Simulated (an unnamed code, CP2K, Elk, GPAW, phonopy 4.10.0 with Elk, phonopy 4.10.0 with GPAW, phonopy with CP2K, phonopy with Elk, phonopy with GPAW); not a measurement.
# ZnSe (Stilleite): frozen phonons in the unit cell, part 2 of 3

Wanted: relaxed cell and Γ modes of ZnSe (Stilleite), from more than one program.

unnamed code; DFT PBE, scalar-relativistic, plane waves, PAW (first level; the others are named where they enter).

So far, highest optical zone-centre mode (no LO-TO term) (cm⁻¹): step 5 (linear response in the unnamed code) 195.

**6. The level's own cell, GPAW PBE**

A level has its own equilibrium cell, which is sought here; levels that aren't relaxed below take the first one's cell. Plane waves don't move with the atoms and converge with the cutoff; the PAW setups add fixed atomic parts.

This step: DFT PBE, scalar-relativistic, plane waves, GPAW PAW setups (GPAW 26.7.0).

relax.py

```python
import os
import numpy as np
from ase.io import read, write
from gpaw import GPAW, PW, FermiDirac
from ase.constraints import FixSymmetry
from ase.optimize import BFGS
from ase.filters import FrechetCellFilter

def calculator(label):
    return GPAW(mode=PW(600), xc='PBE', kpts={'size': (8, 8, 8), 'gamma': True}, occupations=FermiDirac(0.01),
                convergence={'forces': 1e-4, 'density': 1e-7}, maxiter=200, txt=label + '.txt')

atoms = read('POSCAR')
atoms.set_constraint(FixSymmetry(atoms, symprec=1e-3))
atoms.calc = calculator('relax')
opt = BFGS(FrechetCellFilter(atoms), trajectory='relax.traj')
if not opt.run(fmax=0.002, steps=80):
    raise RuntimeError('relaxation not converged')
print('cell', atoms.cell.cellpar().round(4), 'volume per atom', round(atoms.get_volume() / len(atoms), 4))
```

POSCAR

```
Zn Se
 1.0000000000000000
    -2.8663043849316820    0.0000000000000000    2.8663043849316820
    -0.0000000000000000    2.8663043849316820    2.8663043849316820
    -2.8663043849316820    2.8663043849316820    0.0000000000000000
 Zn  Se 
   1   1
Direct
  0.0000000000000000 -0.0000000000000000  0.0000000000000000
  0.2500000000000000  0.2500000000000000  0.2500000000000000
```

The run is started by

```
> mpirun -n 4 gpaw python relax.py
```

What it wrote:

```text
[clock times left out]
Step          Energy          fmax
BFGS:    0       -6.111467        0.003672
BFGS:    1       -6.111467        0.003016
BFGS:    2       -6.111466        0.000020
cell [ 4.053  4.053  4.053 60.    60.    60.   ] volume per atom 23.5383
cell [ 4.053  4.053  4.053 60.    60.    60.   ] volume per atom 23.5383
cell [ 4.053  4.053  4.053 60.    60.    60.   ] volume per atom 23.5383
cell [ 4.053  4.053  4.053 60.    60.    60.   ] volume per atom 23.5383
```

Little changed from the start: no atom moved by 0.005 Å and no cell edge by 0.1 %.

Worked out from the results:

```yaml
volume_per_atom: 23.54 Å³
```

Its volume is that of the first level within 0.05 %.

**7. Displaced cells, GPAW PBE (own cell)**

At the zone centre all cells move alike, so single atoms of the unit cell are moved, by 0.03 Å along the few directions that symmetry leaves unlike.

forces.py

```python
import os
import numpy as np
from ase.io import read, write
from gpaw import GPAW, PW, FermiDirac
from glob import glob
from ase.parallel import parprint, world

def calculator(label):
    return GPAW(mode=PW(600), xc='PBE', kpts={'size': (8, 8, 8), 'gamma': True}, occupations=FermiDirac(0.01),
                convergence={'forces': 1e-4, 'density': 1e-7}, maxiter=200, txt=label + '.txt')

forces = []
for name in sorted(glob('POSCAR-*')):
    atoms = read(name, format='vasp')
    atoms.calc = calculator(name.replace('POSCAR', 'disp'))
    forces.append(atoms.get_forces())
    parprint(name, 'energy', round(atoms.get_potential_energy(), 6), 'eV  largest force', round(float(abs(forces[-1]).max()), 5), 'eV/A', flush=True)
if world.rank == 0:
    np.save('forces.npy', np.array(forces))
```

POSCAR

```
Zn Se
 1.0000000000000000
    -2.8658838000000002    0.0000000000000000    2.8658838000000006
     0.0000000000000000    2.8658837999999984    2.8658838000000011
    -2.8658838000000002    2.8658837999999984    0.0000000000000000
 Zn  Se 
   1   1
Direct
  0.0000000000000000  0.0000000000000000  0.0000000000000000
  0.2500000000000000  0.2500000000000000  0.2500000000000001
```

displace.py

```python
import phonopy
from phonopy.interface.calculator import read_crystal_structure, write_supercells_with_displacements

cell, info = read_crystal_structure('POSCAR', interface_mode='vasp')
ph = phonopy.Phonopy(cell, supercell_matrix=[1, 1, 1], primitive_matrix='P')
ph.generate_displacements(distance=0.03)
write_supercells_with_displacements('vasp', ph.supercell, ph.supercells_with_displacements)
ph.save('phonopy_disp.yaml')
print(len(ph.supercells_with_displacements), 'displaced supercells of', len(ph.supercell), 'atoms')
```

The run is started by

```
> python displace.py
> mpirun -n 4 gpaw python forces.py
```

What it wrote:

```text
POSCAR-001 energy -6.10917 eV  largest force 0.10829 eV/A
POSCAR-002 energy -6.10917 eV  largest force 0.10829 eV/A
```

The largest force component is 0.11 eV/Å.

**8. Force constants by phonopy, GPAW PBE (own cell)**

Forces over shifts give the constants, symmetry fills in the rest, and the drift of the forces is removed so that the acoustic modes vanish at Γ.

phonons.py

```python
import numpy as np
import phonopy

ph = phonopy.load('phonopy_disp.yaml', produce_fc=False, is_nac=False)
f = np.load('forces.npy')
ph.forces = f - f.mean(axis=1, keepdims=True)
ph.produce_force_constants()
ph.symmetrize_force_constants()
ph.run_qpoints([[0, 0, 0]])
print('THz', np.round(ph.qpoints.frequencies[0], 3))
ph.set_irreps([0, 0, 0], degeneracy_tolerance=0.05)
ph.show_irreps()
```

The run is started by

```
> python phonons.py
```

What it wrote:

```text
THz [-0.     0.     0.     5.906  5.906  5.906]

-------------------------------
  Irreducible representations
-------------------------------
q-point: [0. 0. 0.]
Point group: -43m
Point group at q-point: -43m

Original rotation matrices:

     1         2         3         4         5         6
 --------  --------  --------  --------  --------  --------
  1  0  0  -1 -1 -1   0  1  0   0  0  1   0  0  1   1  0  0
  0  1  0   0  0  1   1  0  0  -1 -1 -1  -1 -1 -1   0  1  0
  0  0  1   1  0  0  -1 -1 -1   0  1  0   1  0  0  -1 -1 -1

     7         8         9        10        11        12
 --------  --------  --------  --------  --------  --------
 -1 -1 -1   0  1  0   0  0  1   1  0  0  -1 -1 -1   0  1  0
  0  0  1   1  0  0   0  1  0   0  0  1   1  0  0  -1 -1 -1
  0  1  0   0  0  1  -1 -1 -1   0  1  0   0  0  1   1  0  0

    13        14        15        16        17        18
 --------  --------  --------  --------  --------  --------
  1  0  0  -1 -1 -1   0  1  0   0  0  1  -1 -1 -1   0  1  0
 -1 -1 -1   0  1  0   0  0  1   1  0  0   0  1  0   0  0  1
  0  1  0   0  0  1   1  0  0  -1 -1 -1   1  0  0  -1 -1 -1

    19        20        21        22        23        24
 --------  --------  --------  --------  --------  --------
  0  0  1   1  0  0   0  1  0   0  0  1   1  0  0  -1 -1 -1
  1  0  0  -1 -1 -1  -1 -1 -1   0  1  0   0  0  1   1  0  0
  0  1  0   0  0  1   0  0  1   1  0  0  -1 -1 -1   0  1  0

Transformation matrix:

-0.500  0.000 -0.500
 0.000  0.500  0.500
 0.500  0.500  0.000

Rotation matrices after transformation matrix:

     E        S4        C2        S4        C2        sgd
 --------  --------  --------  --------  --------  --------
  1  0  0   0  1  0  -1  0  0   0 -1  0   1  0  0   0  1  0
  0  1  0  -1  0  0   0 -1  0   1  0  0   0 -1  0   1  0  0
  0  0  1   0  0 -1   0  0  1   0  0 -1   0  0 -1   0  0  1

    C2        sgd       C3        sgd       C3        S4
 --------  --------  --------  --------  --------  --------
 -1  0  0   0 -1  0   0  0  1   0  0 -1   0  0  1   0  0 -1
  0  1  0  -1  0  0   1  0  0   0  1  0  -1  0  0   0 -1  0
  0  0 -1   0  0  1   0  1  0  -1  0  0   0 -1  0   1  0  0

    C3        sgd       C3        S4        C3        S4
 --------  --------  --------  --------  --------  --------
  0  0 -1   0  0  1   0  0 -1   0  0  1   0  1  0  -1  0  0
  1  0  0   0  1  0  -1  0  0   0 -1  0   0  0  1   0  0 -1
  0 -1  0   1  0  0   0  1  0  -1  0  0   1  0  0   0  1  0

    C3        sgd       C3        sgd       C3        S4
 --------  --------  --------  --------  --------  --------
  0 -1  0   1  0  0   0 -1  0   1  0  0   0  1  0  -1  0  0
  0  0  1   0  0 -1   0  0 -1   0  0  1   0  0 -1   0  0  1
 -1  0  0   0 -1  0   1  0  0   0  1  0  -1  0  0   0 -1  0

Character table:

  1 (  -0.000): T2
    ( 3,   0.0) ( 1, 180.0) ( 1, 180.0) ( 1, 180.0) ( 1, 180.0) ( 1,   0.0)
    ( 1, 180.0) ( 1,   0.0) ( 0,   0.0) ( 1,   0.0) ( 0,   0.0) ( 1, 180.0)
    ( 0,   0.0) ( 1,   0.0) ( 0,   0.0) ( 1, 180.0) ( 0,   0.0) ( 1, 180.0)
    ( 0,   0.0) ( 1,   0.0) ( 0,   0.0) ( 1,   0.0) ( 0,   0.0) ( 1, 180.0)

  4 (   5.906): T2
    ( 3,   0.0) ( 1, 180.0) ( 1, 180.0) ( 1, 180.0) ( 1, 180.0) ( 1,   0.0)
    ( 1, 180.0) ( 1,   0.0) ( 0,   0.0) ( 1,   0.0) ( 0,   0.0) ( 1, 180.0)
    ( 0,   0.0) ( 1,   0.0) ( 0,   0.0) ( 1, 180.0) ( 0,   0.0) ( 1, 180.0)
    ( 0,   0.0) ( 1,   0.0) ( 0,   0.0) ( 1,   0.0) ( 0,   0.0) ( 1, 180.0)
```

Worked out from the results:

```yaml
highest_optical_zone_centre_mode_no_lo_to_term: 197.0 cm⁻¹
lowest_optical_zone_centre_mode: 197.0 cm⁻¹
```

No LO-TO term; unit eigenvectors of the mass-weighted matrix. The modes at Γ (shares of kinetic energy by element, %):

| mode | frequency (cm⁻¹) | symmetry | Zn % | Se % |
| --- | --- | --- | --- | --- |
| 1 | 0.0 | T2 | 45 | 55 |
| 2 | 0.0 | T2 | 45 | 55 |
| 3 | 0.0 | T2 | 45 | 55 |
| 4 | 197.0 | T2 | 55 | 45 |
| 5 | 197.0 | T2 | 55 | 45 |
| 6 | 197.0 | T2 | 55 | 45 |

The highest optical mode goes from 194.6 cm⁻¹ in the first level to 197.0 cm⁻¹ in its own cell, of the same volume.

**9. The two compared: unnamed-code PBE and GPAW PBE 600 (own cell)**

Modes are matched by rank at each shared wavevector, so modes of unlike symmetry can be paired where their order differs.

Numbers from this step:

```
root-mean-square difference : 2.45 cm⁻¹
largest difference          : 2.45 cm⁻¹
```

Mode numbers are those of the first run; the acoustic modes at Γ are left out. Frequencies side by side, by row:

| q (reciprocal lattice) | mode | unnamed-code PBE (cm⁻¹) | GPAW PBE 600 (own cell) (cm⁻¹) |
| --- | --- | --- | --- |
| 0 0 0 | 4 | 194.6 | 197 |
| 0 0 0 | 5 | 194.6 | 197 |
| 0 0 0 | 6 | 194.6 | 197 |

The largest difference on the solved modes is 2.5 cm⁻¹, 1.3 % of the first level's highest frequency.

**10. Displaced cells, Elk PBE**

An all-electron basis needs no pseudopotential; its forces carry a basis error. Each shift is made both ways, which removes forces left at rest.

This step: DFT PBE, all-electron LAPW, scalar-relativistic valence (Elk 11.2.3 (patched)).

forces.py

```python
import os
import numpy as np
from ase.io import read, write
from ase.calculators.elk import ELK, ElkProfile
from glob import glob

def calculator(label):
    return ELK(profile=ElkProfile(command='elk', sppath=os.path.abspath('species') + '/'), directory=label, tasks=[0], xctype=20, ngridk=np.array((8, 8, 8)),
               rgkmax=8.0, gmaxvr=14.0, lmaxo=8, lmaxapw=10, stype=3, swidth=0.00037, epspot=1e-8, epsengy=1e-6, maxscl=200, mixtype=3, nempty=6)

forces = []
for name in sorted(glob('POSCAR-*')):
    atoms = read(name, format='vasp')
    atoms.calc = calculator(name.replace('POSCAR', 'disp'))
    forces.append(atoms.get_forces())
    print(name, 'energy', round(atoms.get_potential_energy(), 6), 'eV  largest force', round(float(abs(forces[-1]).max()), 5), 'eV/A', flush=True)
np.save('forces.npy', np.array(forces))
```

POSCAR

```
Zn Se
 1.0000000000000000
    -2.8663043849316820    0.0000000000000000    2.8663043849316820
    -0.0000000000000000    2.8663043849316820    2.8663043849316820
    -2.8663043849316820    2.8663043849316820    0.0000000000000000
 Zn  Se 
   1   1
Direct
  0.0000000000000000 -0.0000000000000000  0.0000000000000000
  0.2500000000000000  0.2500000000000000  0.2500000000000000
```

displace.py: that of step 7 with these lines changed.

```diff
@@ -5,3 +5,3 @@
 ph = phonopy.Phonopy(cell, supercell_matrix=[1, 1, 1], primitive_matrix='P')
-ph.generate_displacements(distance=0.03)
+ph.generate_displacements(distance=0.03, is_plusminus=True)
 write_supercells_with_displacements('vasp', ph.supercell, ph.supercells_with_displacements)
```

The run is started by

```
> python displace.py
> OMP_NUM_THREADS=4 python forces.py
```

What it wrote:

```text
POSCAR-001 energy -115006.277773 eV  largest force 0.11078 eV/A
POSCAR-002 energy -115006.277793 eV  largest force 0.10766 eV/A
POSCAR-003 energy -115006.277793 eV  largest force 0.10766 eV/A
POSCAR-004 energy -115006.277773 eV  largest force 0.11078 eV/A
```

The largest force component is 0.11 eV/Å.

**11. Force constants by phonopy, Elk PBE**

phonons.py is that of step 8.

The run is started by

```
> python phonons.py
```

What it wrote:

```text
THz [-0.    -0.     0.     5.932  5.932  5.932]

-------------------------------
  Irreducible representations
-------------------------------
q-point: [0. 0. 0.]
Point group: -43m
Point group at q-point: -43m

Original rotation matrices:

     1         2         3         4         5         6
 --------  --------  --------  --------  --------  --------
  1  0  0  -1 -1 -1   0  1  0   0  0  1   0  0  1   1  0  0
  0  1  0   0  0  1   1  0  0  -1 -1 -1  -1 -1 -1   0  1  0
  0  0  1   1  0  0  -1 -1 -1   0  1  0   1  0  0  -1 -1 -1

     7         8         9        10        11        12
 --------  --------  --------  --------  --------  --------
 -1 -1 -1   0  1  0   0  0  1   1  0  0  -1 -1 -1   0  1  0
  0  0  1   1  0  0   0  1  0   0  0  1   1  0  0  -1 -1 -1
  0  1  0   0  0  1  -1 -1 -1   0  1  0   0  0  1   1  0  0

    13        14        15        16        17        18
 --------  --------  --------  --------  --------  --------
  1  0  0  -1 -1 -1   0  1  0   0  0  1  -1 -1 -1   0  1  0
 -1 -1 -1   0  1  0   0  0  1   1  0  0   0  1  0   0  0  1
  0  1  0   0  0  1   1  0  0  -1 -1 -1   1  0  0  -1 -1 -1

    19        20        21        22        23        24
 --------  --------  --------  --------  --------  --------
  0  0  1   1  0  0   0  1  0   0  0  1   1  0  0  -1 -1 -1
  1  0  0  -1 -1 -1  -1 -1 -1   0  1  0   0  0  1   1  0  0
  0  1  0   0  0  1   0  0  1   1  0  0  -1 -1 -1   0  1  0

Transformation matrix:

-0.500  0.000 -0.500
 0.000  0.500  0.500
 0.500  0.500  0.000

Rotation matrices after transformation matrix:

     E        S4        C2        S4        C2        sgd
 --------  --------  --------  --------  --------  --------
  1  0  0   0  1  0  -1  0  0   0 -1  0   1  0  0   0  1  0
  0  1  0  -1  0  0   0 -1  0   1  0  0   0 -1  0   1  0  0
  0  0  1   0  0 -1   0  0  1   0  0 -1   0  0 -1   0  0  1

    C2        sgd       C3        sgd       C3        S4
 --------  --------  --------  --------  --------  --------
 -1  0  0   0 -1  0   0  0  1   0  0 -1   0  0  1   0  0 -1
  0  1  0  -1  0  0   1  0  0   0  1  0  -1  0  0   0 -1  0
  0  0 -1   0  0  1   0  1  0  -1  0  0   0 -1  0   1  0  0

    C3        sgd       C3        S4        C3        S4
 --------  --------  --------  --------  --------  --------
  0  0 -1   0  0  1   0  0 -1   0  0  1   0  1  0  -1  0  0
  1  0  0   0  1  0  -1  0  0   0 -1  0   0  0  1   0  0 -1
  0 -1  0   1  0  0   0  1  0  -1  0  0   1  0  0   0  1  0

    C3        sgd       C3        sgd       C3        S4
 --------  --------  --------  --------  --------  --------
  0 -1  0   1  0  0   0 -1  0   1  0  0   0  1  0  -1  0  0
  0  0  1   0  0 -1   0  0 -1   0  0  1   0  0 -1   0  0  1
 -1  0  0   0 -1  0   1  0  0   0  1  0  -1  0  0   0 -1  0

Character table:

  1 (  -0.000): T2
    ( 3,   0.0) ( 1, 180.0) ( 1, 180.0) ( 1, 180.0) ( 1, 180.0) ( 1,   0.0)
    ( 1, 180.0) ( 1,   0.0) ( 0,   0.0) ( 1,   0.0) ( 0,   0.0) ( 1, 180.0)
    ( 0,   0.0) ( 1,   0.0) ( 0,   0.0) ( 1, 180.0) ( 0,   0.0) ( 1, 180.0)
    ( 0,   0.0) ( 1,   0.0) ( 0,   0.0) ( 1,   0.0) ( 0,   0.0) ( 1, 180.0)

  4 (   5.932): T2
    ( 3,   0.0) ( 1, 180.0) ( 1, 180.0) ( 1, 180.0) ( 1, 180.0) ( 1,   0.0)
    ( 1, 180.0) ( 1,   0.0) ( 0,   0.0) ( 1,   0.0) ( 0,   0.0) ( 1, 180.0)
    ( 0,   0.0) ( 1,   0.0) ( 0,   0.0) ( 1, 180.0) ( 0,   0.0) ( 1, 180.0)
    ( 0,   0.0) ( 1,   0.0) ( 0,   0.0) ( 1,   0.0) ( 0,   0.0) ( 1, 180.0)
```

Worked out from the results:

| Property | Result |
| --- | --- |
| highest optical zone-centre mode (no LO-TO term) | 197.8 cm⁻¹ |
| lowest optical zone-centre mode | 197.8 cm⁻¹ |

No LO-TO term; unit eigenvectors of the mass-weighted matrix. The modes at Γ (shares of kinetic energy by element, %):

| mode | frequency (cm⁻¹) | symmetry | Zn % | Se % |
| --- | --- | --- | --- | --- |
| 1 | 0.0 | T2 | 45 | 55 |
| 2 | 0.0 | T2 | 45 | 55 |
| 3 | 0.0 | T2 | 45 | 55 |
| 4 | 197.9 | T2 | 55 | 45 |
| 5 | 197.9 | T2 | 55 | 45 |
| 6 | 197.9 | T2 | 55 | 45 |

The highest optical mode goes from 195 cm⁻¹ in the first level to 198 cm⁻¹ in the same cell.

**12. Side by side: unnamed-code PBE and Elk PBE**

Numbers from this step:

```
root-mean-square difference : 3.3 cm⁻¹
largest difference          : 3.3 cm⁻¹
```

Optical modes, paired by symmetry label. Frequencies side by side, by row:

| q (reciprocal lattice) | mode | unnamed-code PBE (cm⁻¹) | Elk PBE (cm⁻¹) |
| --- | --- | --- | --- |
| 0 0 0 | 4 | 194.6 | 197.9 |
| 0 0 0 | 5 | 194.6 | 197.9 |
| 0 0 0 | 6 | 194.6 | 197.9 |

The largest difference on the solved modes is 3.3 cm⁻¹, 1.7 % of the first level's highest frequency, on a mode that goes from 195 to 198 cm⁻¹.

**13. Forces on displaced atoms, CP2K PBE DZVP-MOLOPT-SR-GTH**

Gaussian orbitals (DZVP-MOLOPT-SR-GTH) carry the states and a plane-wave grid the density; both limit the forces.

This step: DFT PBE, Gaussian and plane waves, DZVP-MOLOPT-SR-GTH basis, GTH pseudopotentials (CP2K 2026.2).

forces.py

```python
import os
import numpy as np
from ase.io import read, write
from ase.units import Rydberg
from ase.calculators.cp2k import CP2K
from glob import glob

INP = '''&FORCE_EVAL
 &DFT
  &XC
   &XC_FUNCTIONAL PBE
   &END
  &END
  &MGRID
   REL_CUTOFF 60
  &END
  &QS
   EPS_DEFAULT 1E-12
  &END
  &KPOINTS
   SCHEME MONKHORST-PACK 8 8 8
   GAMMA_CENTERED T
  &END
  &SCF
   EPS_SCF 2E-8
   SCF_GUESS ATOMIC
   ADDED_MOS 8
   &DIAGONALIZATION
   &END
   &MIXING
    METHOD BROYDEN_MIXING
    ALPHA 0.2
    NBUFFER 10
   &END
   &SMEAR
    METHOD FERMI_DIRAC
    ELECTRONIC_TEMPERATURE 300
   &END
  &END
 &END
&END'''

def calculator(label):
    return CP2K(command='mpirun -n 4 cp2k.psmp -s', label=label, xc=None, basis_set='DZVP-MOLOPT-SR-GTH', basis_set_file='BASIS_MOLOPT',
                potential_file='GTH_POTENTIALS', pseudo_potential='GTH-PBE', cutoff=700 * Rydberg, max_scf=200,
                stress_tensor=False, print_level='MEDIUM', inp=INP)

forces = []
for name in sorted(glob('POSCAR-*')):
    atoms = read(name, format='vasp')
    atoms.calc = calculator(name.replace('POSCAR', 'disp'))
    forces.append(atoms.get_forces())
    print(name, 'energy', round(atoms.get_potential_energy(), 6), 'eV  largest force', round(float(abs(forces[-1]).max()), 5), 'eV/A', flush=True)
    atoms.calc.close()
np.save('forces.npy', np.array(forces))
```

POSCAR is that of step 10.

displace.py: that of step 10 with these lines changed.

```diff
@@ -5,3 +5,3 @@
 ph = phonopy.Phonopy(cell, supercell_matrix=[1, 1, 1], primitive_matrix='P')
-ph.generate_displacements(distance=0.03, is_plusminus=True)
+ph.generate_displacements(distance=0.03)
 write_supercells_with_displacements('vasp', ph.supercell, ph.supercells_with_displacements)
```

The run is started by

```
> python displace.py
> python forces.py
```

What it wrote:

```text
POSCAR-001 energy -1905.071875 eV  largest force 0.11421 eV/A
POSCAR-002 energy -1905.071794 eV  largest force 0.11355 eV/A
```

The largest force component is 0.11 eV/Å.

(Continued in part 3 of 3.)

[Host names and launcher messages were left out of these logs when they were recorded.]

[Logs are printed without paths, hosts, clocks, repeated set-up lines and the standing remarks that a program may print on its own settings, such as how far it seeks lower states.]

[Hosts, paths, dates, database ids (printed as entryN), source tags and the programs' standing remarks are cut or masked in the printed files.]
